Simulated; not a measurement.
# Bands by layer and vacuum level of bilayer CuTe, part 2 of 3

Wanted: the bands by layer, the work function or ionisation potential, and valence spectra of bilayer CuTe.

DFT, PBEsol, plane-wave PAW, default files, scalar-relativistic (the session's first sound run).

So far, work function, upper face (eV): step 3 (relaxation) 4.59.

**4. Layer-resolved bands, DOS and potential (continued)**

A(k,E), top over k along the path and E. Zero: Fermi level.

Ten even steps from '_' (0.05 eV⁻¹) to '@' (5.36 eV⁻¹), each cell a mean:
```
__......................______________..::..________....____
____::..______..........................::--::::::::..______
......::::..........::::..::::..______..::::::::::::........
__........::....::::::::::::::::......____..::::::::::....__
....________..::::::............::____________________......
______________....______________..__________________________
....________....__________________..________________________
::::............__________________....__________________::::
....::::..::........________________::________________::::..
::....::--::..______....____________..::::..______..----::::
::....::----::::........::..........::----========++==--::::
::::------::::--==========--==============++**##**==::::::::
######**++++**##########%%%%%%%%##****++++**++++++**########
++****####%%%%%%%%%%%%%%%%%%@@@@@@@@@@@@@@%%%%%%%%##**++++++
****++++****++++++++++++++**************************####****
======++==--------::::::::::::::::----==----------==========
....----::::::::::::::::::..................__________......
__..::........________......______..::::--::..______________
::::__________..............::::::......__..::::::::::::::::
______________________............__________________________
____________________________________________________________
____________________________________________________________
```
Columns: k along the path (Å⁻¹) from 0 to 3.53; rows upwards: E (eV) from -7.7 to 4.59.

A(k,E), middle over k along the path and E. Zero: Fermi level.

Ten even steps from '_' (0.02 eV⁻¹) to '@' (1.95 eV⁻¹), each cell a mean:
```
..::..::--::::....::--::______________..::..______..::::____
__..--::......::--------::::::::::::::--------------::______
::::::====::::--++++**++==++==--..__..==**==--------::::----
::::::::------==++++**++**%%@@@@----::....==********++--::..
::::..____..--++++++==++++----==**..________..::........::--
____________::--====--..________++::________________________
..::::......----..______________..++______________________..
**==--::::==++--::..______________--::__________________--##
::==++==--++==::::::..____________..==..____________..====::
--::::==++==--......::::____________::==::..______..====----
::....::==++--::::::....::....__....::------------++++==::::
....::::::....::::....::::::::::::::::------==++==--......__
....::........::::::................::::::::::::::::::::::..
::::::::----==--------::::::::::::::--==++====++====--::::::
::::::::==--::::::::::::::::::::::::::==++********++++--::::
------====--::::::::::--::::::::::------==++++++====--------
..::--==::........::::::................::::......____......
__::==--....__________::::....__....::==**++::..........____
++**--......____......::::--------==++--..::************++==
==::______............::----++++==--..______..::::::::--==++
____________________________________________________________
____________________________________________________________
```
Columns: k along the path (Å⁻¹) from 0 to 3.53; rows upwards: E (eV) from -7.7 to 4.59.

Peaks of A(k,E) at the labelled points: for each region the eleven nearest the zero at most, each over 6 % of that point's highest, and the highest may be left out; weight and spread sum the levels within three half widths or 0.3 eV, so near peaks share levels. Peaks of the spectral function, the first 40 of 110 rows:

```csv
point,weight on,E (eV),A (1/eV),weight near the peak,rms spread of levels (eV)
X,total,-5.82,4.429,4,0.154
X,total,-4.14,7.168,4,0.044
X,total,-3.46,9.255,8,0.165
X,total,-3.2,9.32,8,0.165
X,total,-2.48,10.04,8,0.133
X,total,-1.2,4.203,4,0.263
X,total,-0.68,4.079,4,0.263
X,total,0.5,5.903,4,0.075
X,total,2.14,3.499,2,0
X,total,3.14,3.452,2,0
X,top,-5.8,1.734,1.291,0.141
X,top,-4.14,3.1,1.704,0.044
X,top,-3.48,4.382,3.767,0.166
X,top,-3.2,4.312,3.767,0.166
X,top,-2.48,4.817,3.856,0.133
X,top,-1.2,1.742,1.623,0.263
X,top,-0.68,1.645,1.623,0.263
X,top,0.54,2.113,1.366,0.067
X,top,2.14,1.317,0.753,0
X,top,3.14,1.229,0.708,0
X,middle,-6.1,2.061,1.415,0.105
X,middle,-4.18,0.98,0.59,0.041
X,middle,-3.2,0.694,0.464,0.138
X,middle,-2.32,0.436,0.287,0.128
X,middle,-1.18,0.718,0.753,0.263
X,middle,-0.68,0.788,0.753,0.263
X,middle,0.42,2.067,1.267,0.013
X,middle,2.14,0.864,0.493,0
X,middle,3.14,0.992,0.582,0
Γ,total,-4.3,5.396,4,0.214
Γ,total,-3.04,11.27,12,0.276
Γ,total,-2.34,9.043,10,0.333
Γ,total,-1.8,6.525,8,0.372
Γ,total,-1.24,2.777,4,0.252
Γ,total,-0.34,2.177,1,0
Γ,total,0.3,2.075,1,0
Γ,total,2.04,4.959,5,0.275
Γ,total,2.98,3.856,4,0.287
Γ,total,3.92,4.321,3,0.121
Γ,top,-5.74,0.853,0.431,0
```

The DOS has structure finer than the step of the table below, so its rows give means over 1 eV, whole bins alone (the curve runs from -15.1 to 4.67 eV). Peaks (eV: height): total -10.8: 4.78, -5.1: 6.14, -3.2: 27.1, 4.0: 7.12; Cu 3d -3.2: 22.4, -2.6: 20.0, -2.3: 18.7; Te 5p -5.4: 3.26, -3.8: 4.30, -3.1: 4.06, -1.0: 4.12; Te 5s -12.0: 3.89, -11.5: 3.05, -10.8: 4.10; Cu 4s -12.6: 0.551, -5.5: 1.11, 2.8: 1.99, 4.0: 2.27.

* holds the states left over by the projection beside any projected weight of its own. DOS against E, zero at the Fermi level; means over each step; values in states/eV/cell:

```csv
E (eV),total,Cu 3d,Te 5p,Te 5s,Cu 4s,Cu 4p*
-14,0.00433,0,2.6e-5,0.00289,0.00138,0
-13,1.16,0.0111,0.0432,0.805,0.294,5.3e-4
-12,3.52,0.0864,0.212,2.87,0.339,0.00612
-11,2.94,0.121,0.165,2.46,0.179,0.0112
-10,0.382,0.0191,0.00641,0.345,0.00867,0.00248
-9,0,0,0,0,0,0
-8,0,0,0,0,0,0
-7,0.0630,0.00583,0.0370,0.00688,0.0126,6.5e-4
-6,3.28,0.416,1.97,0.197,0.658,0.0373
-5,4.62,1.23,2.40,0.227,0.700,0.0627
-4,10.3,6.16,3.45,0.235,0.336,0.133
-3,21.6,18.4,2.53,0.212,0.131,0.252
-2,11.8,9.46,1.96,0.0803,0.139,0.156
-1,6.65,2.70,3.42,0.100,0.205,0.220
0,2.73,0.696,1.85,0.0337,0.0430,0.103
1,1.76,0.178,1.43,0.0575,0.0210,0.0739
2,1.52,0.0567,0.713,0.0622,0.390,0.300
3,5.55,0.173,1.70,0.135,1.64,1.90
4,4.89,0.105,1.01,0.0711,1.43,2.28
```

Sums over each group's atoms; a table of it gives point samples, which can step over narrow peaks. Table of DOS of the group by E, zero at the Fermi level; 7 of 12 lines; values in states/eV:

| E (eV) | other layers: Cu 3d | layer 2: Cu 3d | layer 3: Cu 3d | middle: Te 5p | layer 1: Te 5p | other layers: Te 5p | middle: Te 5s |
| --- | --- | --- | --- | --- | --- | --- | --- |
| -14 | 0 | 0 | 0 | 0 | 0 | 0 | 0 |
| -13 | 0.00393 | 0.00163 | 0.00229 | 0.0283 | 0.00335 | 0.00335 | 0.538 |
| -12 | 0.0491 | 0.0250 | 0.0241 | 0.126 | 0.0509 | 0.0509 | 1.52 |
| -11 | 0.0577 | 0.0288 | 0.0289 | 0.0782 | 0.0408 | 0.0408 | 1.19 |
| -10 | 8.0e-4 | 3.8e-4 | 4.3e-4 | 1.1e-5 | 2.3e-4 | 2.3e-4 | 6.5e-4 |
| -9 | 0 | 0 | 0 | 0 | 0 | 0 | 0 |
| -8 | 0 | 0 | 0 | 0 | 0 | 0 | 0 |
| -7 | 4.1e-5 | 1.2e-5 | 2.9e-5 | 3.9e-4 | 5.8e-5 | 5.8e-5 | 3.1e-5 |
| -6 | 0.202 | 0.0971 | 0.105 | 1.61 | 0.335 | 0.335 | 0.0744 |
| -5 | 0.601 | 0.308 | 0.292 | 0.781 | 0.795 | 0.795 | 0.124 |
| -4 | 3.21 | 1.63 | 1.59 | 1.83 | 0.997 | 0.997 | 0.140 |
| -3 | 9.43 | 4.65 | 4.78 | 1.53 | 0.805 | 0.805 | 0.122 |
| -2 | 3.31 | 1.56 | 1.75 | 0.812 | 0.419 | 0.419 | 0.0422 |
| -1 | 1.38 | 0.660 | 0.720 | 1.66 | 1.04 | 1.04 | 0.0490 |
| 0 | 0.293 | 0.154 | 0.140 | 0.823 | 0.395 | 0.395 | 0.0141 |
| 1 | 0.0519 | 0.0250 | 0.0269 | 0.487 | 0.220 | 0.220 | 0.0193 |
| 2 | 0.00907 | 0.00472 | 0.00435 | 0.227 | 0.103 | 0.103 | 0.0235 |
| 3 | 0.0962 | 0.0459 | 0.0503 | 0.759 | 0.610 | 0.610 | 0.0614 |
| 4 | 0.0675 | 0.0331 | 0.0344 | 0.689 | 0.287 | 0.287 | 0.0325 |

This run's widths, added to any smearing of the DOS itself: Gaussian 0.3 eV, Lorentzian 0.05 eV plus 0.05 an eV of depth. Table of intensity by binding energy, zero at the Fermi level; values in % of the maximum within 13 eV:

| binding energy (eV) | 21.2 eV | 40.8 eV | 60 eV | 1486.7 eV | 5950 eV |
| --- | --- | --- | --- | --- | --- |
| -1 | 0.991 | 0.566 | 0.521 | 0.700 | 1.17 |
| 0 | 19.2 | 5.03 | 3.57 | 8.24 | 20.0 |
| 1 | 70.4 | 23.4 | 18.4 | 34.1 | 72.5 |
| 2 | 54.1 | 48.0 | 47.3 | 49.2 | 47.0 |
| 3 | 95.3 | 99.2 | 99.5 | 98.3 | 80.9 |
| 4 | 76.4 | 40.8 | 37.0 | 49.9 | 81.0 |
| 5 | 44.3 | 13.0 | 9.55 | 22.3 | 58.2 |
| 6 | 33.7 | 6.69 | 4.00 | 15.1 | 47.1 |
| 7 | 3.45 | 1.02 | 0.768 | 2.03 | 6.06 |
| 8 | 1.15 | 0.495 | 0.421 | 1.10 | 3.81 |
| 9 | 0.693 | 0.408 | 0.364 | 1.37 | 5.94 |
| 10 | 0.843 | 0.842 | 0.800 | 4.80 | 24.1 |
| 11 | 2.11 | 2.58 | 2.41 | 17.2 | 88.4 |
| 12 | - | 2.72 | 2.51 | 19.3 | 99.8 |
| 13 | - | 1.06 | 0.971 | 7.78 | 40.1 |
| 14 | - | 0.267 | 0.245 | 1.62 | 8.13 |
| 15 | - | 0.136 | 0.125 | 0.668 | 3.22 |

Maxima picked by a test of local sharpness, so broad peaks and shoulders can be missing; peaks within 0.45 eV of a curve's cut are left out. Valence peaks, by row:

| photon energy (eV) | binding energy (eV) | height (% of the maximum within 13 eV) | main shell | its share (%) |
| --- | --- | --- | --- | --- |
| 21.2 | 5.3 | 49.09 | Te 5p | 92.29 |
| 21.2 | 3.15 | 100 | Te 5p | 53.3 |
| 21.2 | 1.05 | 71.2 | Te 5p | 87.71 |
| 40.8 | 3.1 | 100 | Cu 3d | 94 |
| 60 | 3.1 | 100 | Cu 3d | 98.82 |
| 60 | 2.75 | 99.71 | Cu 3d | 99.21 |
| 1487 | 12 | 19.33 | Te 5s | 89.54 |
| 1487 | 10.9 | 17.36 | Te 5s | 90.14 |
| 1487 | 5.25 | 23.81 | Te 5p | 56.32 |
| 1487 | 3.1 | 100 | Cu 3d | 82.01 |
| 5950 | 12 | 100 | Te 5s | 93.96 |
| 5950 | 10.9 | 89.25 | Te 5s | 95.2 |
| 5950 | 5.35 | 67.13 | Te 5p | 68.02 |
| 5950 | 3.85 | 82.86 | Te 5p | 71.69 |
| 5950 | 3.2 | 87.52 | Te 5p | 61.04 |
| 5950 | 1.05 | 73.01 | Te 5p | 85.13 |

The planar mean, electrostatic potential oscillates, so the rows of the table below give means over windows of 1 Å about each position, cut where the curve ends. Its maxima inside the range that stand out by 2 % of the span (Å: eV): 7.9: 0.672, 11.6: 0.712, 12.9: 1.96, 14.2: 0.712, 17.9: 0.672. Its minima: 7.3: -2.03, 9.8: -12.8, 12.2: -2.27, 13.6: -2.27, 16.1: -12.8, 18.5: -2.03.

From the Fermi level. Table of planar mean, electrostatic potential by z; means over each step:

```csv
z (Å),"planar mean, electrostatic potential (eV)"
0,4.59
1,4.59
2,4.59
3,4.59
4,4.59
5,4.57
6,4.16
7,0.0937
8,-0.935
9,-6.38
10,-10.0
11,-2.86
12,-0.874
13,0.815
14,-0.735
15,-3.81
16,-10.8
17,-5.15
18,-0.632
19,0.927
20,4.33
21,4.58
22,4.59
23,4.59
24,4.59
25,4.59
```

Shapes are the site's partial DOS without matrix elements, which overweights lines from ligand s bands. Table of intensity, Cu L-alpha by emission energy less the core level's binding energy, zero at the Fermi level; read off at these points:

```csv
emission energy less the core level's binding energy (eV),"intensity, Cu L-alpha (% of the unpolarised maximum)"
-15.00,0.244
-14.50,0.274
-14.00,0.314
-13.50,0.376
-13.00,0.480
-12.50,0.647
-12.00,0.823
-11.50,0.943
-11.00,1.05
-10.50,1.02
-10.00,0.895
-9.50,0.889
-9.00,0.987
-8.50,1.16
-8.00,1.42
-7.50,1.82
-7.00,2.48
-6.50,3.79
-6.00,6.28
-5.50,10.0
-5.00,15.0
-4.50,25.7
-4.00,45.7
-3.50,75.2
-3.00,98.9
-2.82,99.9
-2.50,93.4
-2.00,60.6
-1.50,36.5
-1.00,23.9
-0.50,14.9
0.00,7.75
0.50,3.95
1.00,2.60
```

Window up to 4.7 eV. Shell moments, by row:

| element | shell | occupied states an atom | centre of occupied part (eV) | rms width of occupied part (eV) | centre up to the window's top (eV) | rms width up to the window's top (eV) |
| --- | --- | --- | --- | --- | --- | --- |
| Te | 5s | 1.892 | -10.52 | 2.87 | -9.952 | 3.884 |
| Te | 5p | 4.327 | -3.345 | 2.232 | -1.985 | 3.139 |
| Cu | 4s | 0.7582 | -6.506 | 3.714 | -1.196 | 5.515 |
| Cu | 4p* | 0.2365 | -2.743 | 1.948 | 2.536 | 2.524 |
| Cu | 3d | 9.786 | -2.907 | 1.163 | -2.824 | 1.323 |

Table of broadened DOS, unweighted empty DOS by E, zero at the Fermi level; read off at these points:

```
E (eV)  broadened DOS, unweighted empty DOS (states/eV/cell)
 -0.93                                                2.9e-5
 -0.72                                               0.00108
 -0.62                                               0.00498
 -0.42                                                0.0594
 -0.23                                                 0.336
 -0.03                                                 0.952
  0.07                                                  1.28
  0.28                                                  1.70
  0.47                                                  1.77
  0.68                                                  1.62
  0.78                                                  1.50
  0.97                                                  1.47
  1.18                                                  1.79
  1.27                                                  1.93
  1.48                                                  1.75
  1.68                                                  1.15
  1.88                                                 0.867
  1.98                                                  1.01
  2.17                                                  1.86
  2.38                                                  3.24
  2.48                                                  3.98
  2.67                                                  5.23
  2.88                                                  5.79
  3.08                                                  5.67
  3.17                                                  5.53
  3.38                                                  5.29
  3.58                                                  5.28
  3.77                                                  5.53
  3.88                                                  5.57
  4.08                                                  5.03
```

The spectra weight each projected shell by its atomic cross section (Dirac–Hartree–Slater) and angular factor, for linear light with the analyser at 0° from the polarisation. Broadening, on top of any smearing of the DOS itself: a Gaussian of 0.3 eV and a Lorentzian of 0.05 eV plus 0.05 times the binding energy (full widths), Fermi edge at 300 K. Each atom is damped by exp[−depth/(λ cos θ)], θ = 0° from the normal, λ from the universal curve. Curves are cut 10 eV under the photon energy, above any shell that the free atom's threshold puts out of reach, or at the lower edge of the window: 11.2 eV at 21.2 eV, 15.2 eV at 40.8 eV, 15.2 eV at 60 eV, 15.2 eV at 1486.7 eV and 15.2 eV at 5950 eV. A star in tables and legends marks shells that hold the states left over by the projection (1.4 % of the filled ones), a stand-in for orbitals that the files don't project on. Dipole terms alone, which is rough above 3 keV; no background, satellites or final-state effects.

Share of each shell in the spectrum's area (%), by photon energy:

```
shell  21.2 eV  40.8 eV  60 eV  1486.7 eV  5950 eV
Te 5s      0.2      2.3    2.6       16.9     45.0
Te 5p     73.3     12.9    2.2       26.2     43.4
Cu 4s      0.2      0.6    0.5        2.3      4.5
Cu 3d     26.1     84.1   94.7       54.5      7.0
```

Cross sections used, in Mb an electron:

```
shell  21.2 eV  40.8 eV  60 eV  1486.7 eV  5950 eV
Te 5s    0.034    0.053  0.061     8.4e-4   6.2e-5
Te 5p      1.4     0.15  0.050     6.2e-4   3.1e-5
Cu 4s    0.027    0.035  0.028     2.8e-4   1.5e-5
Cu 3d     0.80     1.00    1.0     8.0e-4   3.7e-6
```

Regions along c: top from 15.0 to 22.0 Å, middle from 10.8 to 15.0 Å.

States with weight above 0.08 nearest the zero at X of the zone, within the window kept, -6.6 to 4.6 eV (levels that the program groups as degenerate share a row):

| E (eV) | weight, total | weight, top | weight, middle |
| --- | --- | --- | --- |
| -2.55 | 2.00 | 0.97 | 0.06 |
| -2.52 | 2.00 | 0.97 | 0.05 |
| -2.31 | 2.00 | 0.95 | 0.10 |
| -2.24 | 2.00 | 0.96 | 0.07 |
| -1.20 | 2.00 | 0.82 | 0.36 |
| -0.67 | 2.00 | 0.80 | 0.39 |
| 0.42 | 2.00 | 0.37 | 1.26 |
| 0.57 | 2.00 | 0.99 | 0.01 |
| 2.13 | 2.00 | 0.75 | 0.49 |
| 3.14 | 2.00 | 0.71 | 0.58 |

States with weight above 0.08 nearest the zero at Y of the zone, within the window kept, -6.6 to 4.6 eV (levels that the program groups as degenerate share a row):

```
E (eV)  weight, total  weight, top  weight, middle
 -3.10           2.00         0.99            0.01
 -2.75           2.00         0.98            0.05
 -2.66           2.00         0.95            0.09
 -2.38           2.00         1.00            0.00
 -2.37           2.00         0.98            0.03
 -2.11           2.00         0.93            0.14
 -1.69           2.00         0.81            0.39
  2.37           2.00         0.75            0.51
  2.83           2.00         0.17            1.65
  2.98           2.00         0.99            0.02
```

States with weight above 0.08 nearest the zero at S of the zone, within the window kept, -6.6 to 4.6 eV (levels that the program groups as degenerate share a row):

```
E (eV)  weight, total  weight, top  weight, middle
 -2.89           2.00         0.98            0.05
 -2.87           2.00         0.98            0.04
 -2.16           2.00         0.96            0.09
 -2.08           2.00         0.95            0.10
 -1.98           2.00         0.79            0.42
 -1.66           2.00         0.88            0.24
 -1.62           2.00         0.92            0.16
 -1.39           2.00         0.84            0.31
  2.53           2.00         0.66            0.68
  2.70           2.00         0.74            0.53
```

The largest force component on a free atom is 0.119 eV/Å. The relaxation held a dispersion term that this run leaves out, so the two needn't agree; the term doesn't enter the levels. At the Fermi level the DOS is 2.29 states/eV a cell, and on the broadened curves Te 5p holds 69 % of the total there.

Cost of the run (SCF, states at listed k-points and DOS, PBEsol, CuTe, 8 atoms, k-mesh 8×6×1, cutoff 420 eV): 26 s of wall time on 8 threads of Arm Neoverse N1, shared host.

(Continued in part 3 of 3.)

[Logs are printed without paths, hosts, clocks, repeated set-up lines and the standing remarks that a program may print on its own settings, such as how far it seeks lower states.]

[Hosts, paths, dates, database ids (printed as entryN), source tags and the programs' standing remarks are cut or masked in the printed files.]

[Maps of the electrostatic potential energy from the program leave out the sawtooth potential of an applied field or a dipole correction, so their vacuum need not be flat; work functions include it.]
